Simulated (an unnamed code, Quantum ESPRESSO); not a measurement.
# SmP (Fm-3m): phonons by linear response, part 2 of 4

How does SmP (Fm-3m) vibrate, and is this structure a minimum?

Quantum ESPRESSO 7.5; DFT PBEsol, scalar-relativistic, plane waves, PseudoDojo norm-conserving, 4f in core pseudopotentials.

So far. Step 2 (A first look): No gap opens on this mesh, so smearing is kept; the start stands at -2.2 GPa. Step 4 (Self-consistent run for the response): The cell stands at -0.096 GPa, close enough for phonons. The relaxed cell has a = 5.712 Å (conventional setting).

**7. Linear response on the mesh**

Linear response treats each wavevector in the unit cell, with no supercell; the 4×4×4 mesh fixes the range of the force constants to be had. The change of the potential is kept for the electron-phonon matrix elements.

Input file ph.in:

```
phonons
 &inputph
    prefix='x',
    outdir='./tmp',
    fildyn='x.dyn',
    tr2_ph=1.0d-18,
    alpha_mix(1)=0.4,
    nmix_ph=8,
    ldisp=.true.,
    nq1=4,
    nq2=4,
    nq3=4,
    electron_phonon='interpolated',
    fildvscf='dvscf',
    el_ph_sigma=0.005,
    el_ph_nsigma=10,
 /
```

Command:

```
> OMP_NUM_THREADS=1 mpirun -n 4 ph.x -nk 4 -in ph.in > ph.out
```

Numbers of over 12 decimals in the logs are rounded to 6 here.

The program printed:

```text
[banners, grids, parts of the stress and lines that vanish by symmetry left out]
[banner, memory and clock lines left out]
Program PHONON v.7.5

[...]
Exchange-correlation= PBESOL
                           (   1   4  10   8   0   0   0)
[...]
(   8 q-points):
[...]
kinetic-energy cut-off    =      42.0000  Ry
     charge density cut-off    =     168.0000  Ry
     convergence threshold     =      1.0E-18
[...]
Exchange-correlation= PBESOL
                           (   1   4  10   8   0   0   0)
[...]
q = (   0.0000000   0.0000000   0.0000000 )
     49 Sym.Ops. (with q -> -q+G )
     G cutoff =  247.9496  (  11575 G-vectors)     FFT grid: ( 32, 32, 32)
     number of k points=    72  Marzari-Vanderbilt smearing, width (Ry)=  0.0200
[...]
Mode symmetry, O_h (m-3m)  point group:
[...]
Representation #   1 modes #   1   2   3
[...]
End of self-consistent calculation
     Convergence has been achieved
     Representation #   2 modes #   4   5   6
[...]
End of self-consistent calculation
     Convergence has been achieved
[...]
q = (    0.000000000   0.000000000   0.000000000 )
[...]
freq (    1) =      -0.178316 [THz] =      -5.947979 [cm-1]
     freq (    2) =      -0.178316 [THz] =      -5.947979 [cm-1]
     freq (    3) =      -0.178316 [THz] =      -5.947979 [cm-1]
     freq (    4) =       6.811333 [THz] =     227.201603 [cm-1]
     freq (    5) =       6.811333 [THz] =     227.201603 [cm-1]
     freq (    6) =       6.811333 [THz] =     227.201603 [cm-1]
[...]
Mode symmetry, O_h (m-3m)  point group:
     freq (   1-   3) =         -5.9  [cm-1]   --> T_1u G_15  G_4- I
     freq (   4-   6) =        227.2  [cm-1]   --> T_1u G_15  G_4- I
[...]
lambda(    1)=  0.0000   gamma=    0.01 GHz
     lambda(    2)=  0.0000   gamma=    0.02 GHz
     lambda(    3)=  0.0000   gamma=    0.02 GHz
     lambda(    4)=  0.1099   gamma=    8.89 GHz
     lambda(    5)=  0.1152   gamma=    9.32 GHz
     lambda(    6)=  0.1152   gamma=    9.32 GHz
[...]
Mode symmetry, C_3v (3m)   point group:
[...]
Representation #   1 mode #   1
[...]
End of self-consistent calculation
     Convergence has been achieved
     Representation #   2 mode #   2
[...]
End of self-consistent calculation
     Convergence has been achieved
     Representation #   3 modes #   3   4
[...]
Convergence has been achieved
     Representation #   4 modes #   5   6
[...]
Convergence has been achieved
[...]
q = (   -0.176776695   0.176776695  -0.176776695 )
[...]
freq (    1) =       2.336832 [THz] =      77.948324 [cm-1]
     freq (    2) =       2.336832 [THz] =      77.948324 [cm-1]
     freq (    3) =       3.350280 [THz] =     111.753300 [cm-1]
     freq (    4) =       7.309341 [THz] =     243.813356 [cm-1]
     freq (    5) =       7.309341 [THz] =     243.813356 [cm-1]
     freq (    6) =       8.870192 [THz] =     295.877761 [cm-1]
[...]
Mode symmetry, C_3v (3m)   point group:
     freq (   1-   2) =         77.9  [cm-1]   --> E    L_3
     freq (   3-   3) =        111.8  [cm-1]   --> A_1  L_1
     freq (   4-   5) =        243.8  [cm-1]   --> E    L_3
     freq (   6-   6) =        295.9  [cm-1]   --> A_1  L_1
[...]
lambda(    1)=  0.0005   gamma=    0.00 GHz
     lambda(    2)=  0.0005   gamma=    0.00 GHz
     lambda(    3)=  0.0021   gamma=    0.04 GHz
     lambda(    4)=  0.0017   gamma=    0.16 GHz
     lambda(    5)=  0.0017   gamma=    0.16 GHz
     lambda(    6)=  0.0061   gamma=    0.83 GHz
[...]
Mode symmetry, D_3d (-3m)  point group:
[...]
Representation #   1 mode #   1
[...]
Convergence has been achieved
     Representation #   2 modes #   2   3
[...]
Convergence has been achieved
     Representation #   3 mode #   4
[...]
Convergence has been achieved
     Representation #   4 modes #   5   6
[...]
Convergence has been achieved
[...]
q = (    0.353553391  -0.353553391   0.353553391 )
[...]
freq (    1) =       3.269360 [THz] =     109.054097 [cm-1]
     freq (    2) =       3.269360 [THz] =     109.054097 [cm-1]
[...]
Mode symmetry, D_3d (-3m)  point group:
     freq (   1-   2) =        109.1  [cm-1]   --> E_u  L_3'
     freq (   3-   3) =        168.4  [cm-1]   --> A_2u L_2'
     freq (   4-   5) =        252.8  [cm-1]   --> E_g  L_3
     freq (   6-   6) =        302.8  [cm-1]   --> A_1g L_1
[...]
lambda(    1)=  0.0000   gamma=    0.00 GHz
     lambda(    2)=  0.0000   gamma=    0.00 GHz
[...]
Mode symmetry, C_4v (4mm)  point group:
[...]
Convergence has been achieved
[...]
Convergence has been achieved
[...]
Convergence has been achieved
[...]
Convergence has been achieved
[...]
q = (    0.000000000   0.353553391   0.000000000 )
[...]
Mode symmetry, C_4v (4mm)  point group:
     freq (   1-   2) =         64.6  [cm-1]   --> E    G_5 D_5
     freq (   3-   3) =        125.0  [cm-1]   --> A_1  G_1 D_1
     freq (   4-   5) =        239.8  [cm-1]   --> E    G_5 D_5
     freq (   6-   6) =        282.2  [cm-1]   --> A_1  G_1 D_1
[...]
Mode symmetry, C_s (m)     point group:
[...]
q = (    0.530330086  -0.176776695   0.530330086 )
[...]
Mode symmetry, C_s (m)     point group:
     freq (   1-   1) =        104.5  [cm-1]   --> A''
     freq (   2-   2) =        113.8  [cm-1]   --> A'
     freq (   3-   3) =        140.1  [cm-1]   --> A'
     freq (   4-   4) =        245.7  [cm-1]   --> A''
     freq (   5-   5) =        261.5  [cm-1]   --> A'
     freq (   6-   6) =        285.3  [cm-1]   --> A'
[...]
Mode symmetry, C_2v (mm2)  point group:
[...]
q = (    0.353553391   0.000000000   0.353553391 )
[...]
Mode symmetry, C_2v (mm2)  point group:
     freq (   1-   1) =         89.6  [cm-1]   --> B_2  D_4  S_4
     freq (   2-   2) =        109.6  [cm-1]   --> B_1  D_3  S_3
     freq (   3-   3) =        149.3  [cm-1]   --> A_1  D_1  S_1
     freq (   4-   4) =        255.2  [cm-1]   --> B_1  D_3  S_3
     freq (   5-   5) =        257.5  [cm-1]   --> B_2  D_4  S_4
     freq (   6-   6) =        293.3  [cm-1]   --> A_1  D_1  S_1
[...]
Mode symmetry, D_4h(4/mmm) point group:
[...]
Convergence has been achieved
[...]
Convergence has been achieved
[...]
Convergence has been achieved
[...]
Convergence has been achieved
[...]
q = (    0.000000000  -0.707106781   0.000000000 )
[...]
freq (    5) =       6.969878 [THz] =     232.490109 [cm-1]
     freq (    6) =       8.040980 [THz] =     268.218220 [cm-1]
[...]
Mode symmetry, D_4h(4/mmm) point group:
     freq (   1-   2) =         95.8  [cm-1]   --> E_u  X_5' M_5'
     freq (   3-   3) =        124.1  [cm-1]   --> A_2u X_4' M_4'
     freq (   4-   5) =        232.5  [cm-1]   --> E_u  X_5' M_5'
     freq (   6-   6) =        268.2  [cm-1]   --> A_2u X_4' M_4'
[...]
lambda(    5)=  0.4142   gamma=   35.08 GHz
     lambda(    6)=  0.0426   gamma=    4.80 GHz
[...]
Mode symmetry, D_2d (-42m) point group:
[...]
Representation #   1 mode #   1
[...]
Convergence has been achieved
     Representation #   2 mode #   2
[...]
Convergence has been achieved
     Representation #   3 modes #   3   4
[...]
End of self-consistent calculation
     Convergence has been achieved
     Representation #   4 modes #   5   6
[...]
End of self-consistent calculation
     Convergence has been achieved
[...]
q = (   -0.353553391  -0.707106781   0.000000000 )
[...]
freq (    1) =       3.335773 [THz] =     111.269404 [cm-1]
     freq (    2) =       3.335773 [THz] =     111.269404 [cm-1]
     freq (    3) =       4.067620 [THz] =     135.681206 [cm-1]
     freq (    4) =       7.813573 [THz] =     260.632756 [cm-1]
     freq (    5) =       7.813573 [THz] =     260.632756 [cm-1]
     freq (    6) =       8.279109 [THz] =     276.161357 [cm-1]
[...]
Mode symmetry, D_2d (-42m) point group:
     freq (   1-   2) =        111.3  [cm-1]   --> E    X_5  W_3
     freq (   3-   3) =        135.7  [cm-1]   --> B_2  X_3  W_2
     freq (   4-   5) =        260.6  [cm-1]   --> E    X_5  W_3
     freq (   6-   6) =        276.2  [cm-1]   --> A_1  X_1  W_1
[...]
lambda(    1)=  0.0145   gamma=    0.28 GHz
     lambda(    2)=  0.0146   gamma=    0.28 GHz
     lambda(    3)=  0.0039   gamma=    0.11 GHz
     lambda(    4)=  0.0231   gamma=    2.45 GHz
     lambda(    5)=  0.0231   gamma=    2.45 GHz
     lambda(    6)=  0.0124   gamma=    1.49 GHz
[...]
5  -0.707106781  -0.353553391   0.000000000
          6  -0.000000000  -0.353553391  -0.707106781


[key lines of the parts left out:]
the Fermi energy is     9.9387 ev
```

This step gave:

```
largest acoustic frequency at the zone centre before the sum rule  : -5.95 cm⁻¹
highest optical zone-centre mode (no LO-TO term)                   : 227.2 cm⁻¹
lowest optical zone-centre mode                                    : 227.2 cm⁻¹
lowest mode on the q mesh (acoustic ones at the zone centre apart) : 64.58 cm⁻¹
```

Frequencies (cm⁻¹) at each irreducible wavevector; negative means imaginary. Frequencies by wavevector:

| q (fractions) | star | mode 1 | mode 2 | mode 3 | mode 4 | mode 5 | mode 6 |
| --- | --- | --- | --- | --- | --- | --- | --- |
| 0 0 0 | 1 | -5.95 | -5.95 | -5.95 | 227.2 | 227.2 | 227.2 |
| 0 0 0.25 | 8 | 77.95 | 77.95 | 111.8 | 243.8 | 243.8 | 295.9 |
| 0 0 -0.5 | 4 | 109 | 109 | 168.4 | 252.8 | 252.8 | 302.8 |
| 0 0.25 0.25 | 6 | 64.58 | 64.58 | 125 | 239.8 | 239.8 | 282.2 |
| 0 0.25 -0.5 | 24 | 104.5 | 113.8 | 140.1 | 245.7 | 261.5 | 285.3 |
| 0 0.25 -0.25 | 12 | 89.63 | 109.6 | 149.3 | 255.2 | 257.5 | 293.3 |
| 0 -0.5 -0.5 | 3 | 95.8 | 95.8 | 124.1 | 232.5 | 232.5 | 268.2 |
| 0.25 -0.5 -0.25 | 6 | 111.3 | 111.3 | 135.7 | 260.6 | 260.6 | 276.2 |

Couplings of single modes at a Gaussian broadening of 0.02 Ry, as ph.x prints them; it sets λ to zero for modes under 20 cm⁻¹. Mode couplings, the first 40 of 42 rows:

| q (fractions) | mode | frequency (cm⁻¹) | λ | linewidth γ (GHz) |
| --- | --- | --- | --- | --- |
| 0 0 0.25 | 1 | 77.95 | 5.00e-4 | 0 |
| 0 0 0.25 | 2 | 77.95 | 5.00e-4 | 0 |
| 0 0 0.25 | 3 | 111.8 | 0.0021 | 0.04 |
| 0 0 0.25 | 4 | 243.8 | 0.0017 | 0.16 |
| 0 0 0.25 | 5 | 243.8 | 0.0017 | 0.16 |
| 0 0 0.25 | 6 | 295.9 | 0.0061 | 0.83 |
| 0 0 -0.5 | 1 | 109 | 0 | 0 |
| 0 0 -0.5 | 2 | 109 | 0 | 0 |
| 0 0 -0.5 | 3 | 168.4 | 0 | 0 |
| 0 0 -0.5 | 4 | 252.8 | 0 | 0 |
| 0 0 -0.5 | 5 | 252.8 | 0 | 0 |
| 0 0 -0.5 | 6 | 302.8 | 0 | 0 |
| 0 0.25 0.25 | 1 | 64.58 | 0.02 | 0.13 |
| 0 0.25 0.25 | 2 | 64.58 | 0.0185 | 0.12 |
| 0 0.25 0.25 | 3 | 125 | 0.0415 | 1.02 |
| 0 0.25 0.25 | 4 | 239.8 | 0.2147 | 19.35 |
| 0 0.25 0.25 | 5 | 239.8 | 0.1935 | 17.44 |
| 0 0.25 0.25 | 6 | 282.2 | 0.0422 | 5.26 |
| 0 0.25 -0.5 | 1 | 104.5 | 0.0013 | 0.02 |
| 0 0.25 -0.5 | 2 | 113.8 | 7.00e-4 | 0.01 |
| 0 0.25 -0.5 | 3 | 140.1 | 4.00e-4 | 0.01 |
| 0 0.25 -0.5 | 4 | 245.7 | 0.0067 | 0.64 |
| 0 0.25 -0.5 | 5 | 261.5 | 0.0013 | 0.14 |
| 0 0.25 -0.5 | 6 | 285.3 | 0.001 | 0.13 |
| 0 0.25 -0.25 | 1 | 89.63 | 3.00e-4 | 0 |
| 0 0.25 -0.25 | 2 | 109.6 | 1.00e-4 | 0 |
| 0 0.25 -0.25 | 3 | 149.3 | 0.0025 | 0.09 |
| 0 0.25 -0.25 | 4 | 255.2 | 0.0032 | 0.33 |
| 0 0.25 -0.25 | 5 | 257.5 | 1.00e-4 | 0.01 |
| 0 0.25 -0.25 | 6 | 293.3 | 0.0022 | 0.3 |
| 0 -0.5 -0.5 | 1 | 95.8 | 0.0488 | 0.7 |
| 0 -0.5 -0.5 | 2 | 95.8 | 0.0469 | 0.67 |
| 0 -0.5 -0.5 | 3 | 124.1 | 0.0401 | 0.97 |
| 0 -0.5 -0.5 | 4 | 232.5 | 0.4085 | 34.59 |
| 0 -0.5 -0.5 | 5 | 232.5 | 0.4142 | 35.08 |
| 0 -0.5 -0.5 | 6 | 268.2 | 0.0426 | 4.8 |
| 0.25 -0.5 -0.25 | 1 | 111.3 | 0.0145 | 0.28 |
| 0.25 -0.5 -0.25 | 2 | 111.3 | 0.0146 | 0.28 |
| 0.25 -0.5 -0.25 | 3 | 135.7 | 0.0039 | 0.11 |
| 0.25 -0.5 -0.25 | 4 | 260.6 | 0.0231 | 2.45 |

Optical modes; normalised displacements of the dynamical-matrix file. Modes at Γ, with each element's share of the kinetic energy:

```
mode  frequency (cm⁻¹)  symmetry  Sm %  P %
   1             227.2       T1u    17   83
   2             227.2       T1u    17   83
   3             227.2       T1u    17   83
```

Displacements in mode 3 (227.2 cm⁻¹), the largest set to 1:
```
Sm1  0.08  0.21  0.18
P2  -0.41 -1.00 -0.86
```

The acoustic modes at Γ come out as far as 6.0 cm⁻¹ from zero, where they should vanish, a small numerical error.

**8. Force constants in real space**

The dynamical matrices of the mesh are Fourier-transformed to force constants in real space.

Input file q2r.in:

```
 &input
    fildyn='x.dyn',
    zasr='crystal',
    flfrc='x.fc',
    la2F=.true.,
 /
```

Command:

```
> q2r.x < q2r.in > q2r.out
```

The program printed:

```text
[banners, grids, parts of the stress and lines that vanish by symmetry left out]
[banner, memory and clock lines left out]
Program Q2R v.7.5

  reading grid info from file x.dyn0

  reading force constants from file x.dyn1
  Dielectric Tensor not found
  nqs=            1
 q=   0.00000000  0.00000000  0.00000000
  reading force constants from file x.dyn2
  nqs=            8
 q=  -0.17677670  0.17677670 -0.17677670
[...]
reading force constants from file x.dyn7
  nqs=            3
[...]
reading force constants from file x.dyn8
  nqs=            6
[...]
q=  -0.70710678 -0.35355339  0.00000000
 q=  -0.00000000 -0.35355339 -0.70710678

      q-space grid ok, #points =   64

      fft-check success (sum of imaginary terms < 10^-12)

   Preparing gamma for a2F

 Broadening =      0.005
      q-space grid ok, #points =   64

      fft-check success (sum of imaginary terms < 10^-12)

 Broadening =      0.010
[...]
Broadening =      0.045
      q-space grid ok, #points =   64

      fft-check success (sum of imaginary terms < 10^-12)

 Broadening =      0.050
      q-space grid ok, #points =   64

      fft-check success (sum of imaginary terms < 10^-12)
```

**9. Interpolated phonon bands**

From the force constants any wavevector is cheap; points of the mesh come back as solved, but for the sum rule and, in polar crystals, the LO-TO term at Γ; the rest is interpolation.

Input file matdyn.in:

```
 &input
    asr='crystal',
    flfrc='x.fc',
    flfrq='x.freq',
    flvec='x.modes',
    q_in_band_form=.true.,
    q_in_cryst_coord=.true.,
 /
8
  0.0000000   0.0000000   0.0000000  12  ! GAMMA
  0.0000000   0.5000000   0.5000000  12  ! X
 -0.0000000   0.6250000   0.3750000   1  ! U
 -0.3750000   0.3750000  -0.0000000  12  ! K
  0.0000000   0.0000000   0.0000000  12  ! GAMMA
 -0.0000000   0.5000000  -0.0000000  12  ! L
 -0.2500000   0.5000000   0.2500000  12  ! W
  0.0000000   0.5000000   0.5000000   1  ! X
```

Command:

```
> matdyn.x -in matdyn.in > matdyn.out
```

The program printed:

```text
[banner, memory and clock lines left out]
Program MATDYN v.7.5

 mass for atomic type   1 not given; uses mass from file x.fc
 mass for atomic type   2 not given; uses mass from file x.fc
 Norm of the difference between old and new effective charges:    0.000000

 Norm of the difference between old and new force-constants:   5.29857e-05

     Message from routine matdyn:
     Z* not found in file x.fc, TO-LO splitting at q=0 will be absent!
     Message from routine matdyn:
     Z* not found in file x.fc, TO-LO splitting at q=0 will be absent!

Note: The following floating-point exceptions are signalling: IEEE_UNDERFLOW_FLAG
```

Read from the output:

| Quantity | Value |
| --- | --- |
| lowest frequency on the path | 0 cm⁻¹ |
| mean frequency | 186.5 cm⁻¹ |
| Debye temperature (second moment) | 377 K |
| logarithmic mean frequency | 167.3 cm⁻¹ |

Matdyn.x, sum rule crystal. The phonon branches at the labelled points (cm⁻¹):

```
    point  branch 1  branch 2  branch 3  branch 4  branch 5  branch 6
        Γ         0         0         0       227       227       227
  halfway        65        65       125       240       240       282
        X        96        96       124       232       232       268
  halfway       101       107       122       237       249       267
        U       110       117       130       246       265       277
jump to K       110       117       130       246       265       277
  halfway        73        95       129       250       252       293
        Γ         0         0         0       227       227       227
  halfway        78        78       112       244       244       296
        L       109       109       168       253       253       303
  halfway       112       113       151       253       259       294
        W       111       111       136       261       261       276
  halfway       101       118       121       246       256       266
        X        96        96       124       232       232       268
```

The phonon branches as a text plot (rows in cm⁻¹):

```
    301 |                                   **********
    288 |      *          ********         *          ***
    275 |    ** ****     *        *       *              ****
    263 |   *       ***********    *                 ************
    250 |              * *********  *    *  ************    ***
    237 | ***************         ***** ****                  ***
    224 |**                          ****
    211 |
    199 |
    186 |
    173 |                                        **
    160 |                                       *  ***
    147 |                   ****               *      **
    134 |       ****      **    *             *         *****
    122 |      *    ******                   *              *****
    109 |     *        ********* *          *   ****************
     96 |    *     *****     *  * *        *  **              ***
     83 |   *    **           ** *        * **
     70 |      **               ****       *
     58 |  *  *                   ***    **
     45 |   **                     **   **
     32 | **                        *** *
     19 | *                          **
      6 |*                             *
         Γ           X  U|K            Γ         L        W     X
```

Lowest modes at the softest wavevector of the mesh; phase exp(i q.(R + tau)). The modes at q = (0.250, 0.000, 0.250) (shares of kinetic energy by element, %):

| mode | frequency (cm⁻¹) | Sm % | P % |
| --- | --- | --- | --- |
| 1 | 64.6 | 87 | 13 |
| 2 | 64.6 | 87 | 13 |
| 3 | 125.0 | 97 | 3 |
| 4 | 239.8 | 13 | 87 |
| 5 | 239.8 | 13 | 87 |
| 6 | 282.2 | 3 | 97 |

Displacements in mode 2 (64.6 cm⁻¹), the largest set to 1, in the home cell (x, y, z of the real part, then of the imaginary part):
```
Sm1 0.00 0.00 1.00 0.00 0.00 0.00
P2  0.00 0.00 0.00 0.00 0.00 0.85
```

Displacements in mode 5 (239.8 cm⁻¹), the largest set to 1, in the home cell (x, y, z of the real part, then of the imaginary part):
```
Sm1  0.00  0.00  0.00  0.00 -0.01  0.17
P2   0.00 -0.07  1.00  0.00  0.00  0.00
```

Force constants by pair (phonopy on the run's constants); pairs near half the supercell's span include their periodic images. Pair force constants, by row:

```
atom  neighbour  distance (Å)  third of the trace (eV/Å²)  along the pair's line (eV/Å²)
 Sm1     itself             0                       8.672                              –
 Sm1          P         2.856                     -0.9877                         -2.037
 Sm1         Sm         4.039                     -0.2113                         -1.054
 Sm1          P         4.947                     -0.0377                        -0.0141
 Sm1         Sm         5.712                      -0.189                        -0.5694
 Sm1          P         6.387                      0.0549                         0.1797
 Sm1         Sm         6.996                      0.0155                         0.0243
  P2     itself             0                       7.575                              –
  P2         Sm         2.856                     -0.9877                         -2.037
  P2          P         4.039                     -0.0885                         -0.474
  P2         Sm         4.947                     -0.0377                        -0.0141
  P2          P         5.712                     -0.1872                        -0.5105
  P2         Sm         6.387                      0.0549                         0.1797
  P2          P         6.996                      0.0054                       -8.00e-4
```

Harmonic mean-square displacement, third of the trace. Mean-square displacements:

```csv
T (K),Sm1 U_eq (Å²),P2 U_eq (Å²)
0,0.00105,0.0023
100,0.00181,0.00276
300,0.00476,0.00546
600,0.00938,0.01029
```

Mode patterns, pair constants, displacements and means over the zone were worked out by phonopy from the force constants of q2r.x.

All branches are real along the path.

(Part 2 of 4 ends here.)

[Host names and launcher messages were left out of these logs when they were recorded.]

[Logs are printed without paths, hosts, clocks, repeated set-up lines and the standing remarks that a program may print on its own settings, such as how far it seeks lower states.]

[Hosts, paths, dates, database ids (printed as entryN), source tags and the programs' standing remarks are cut or masked in the printed files.]
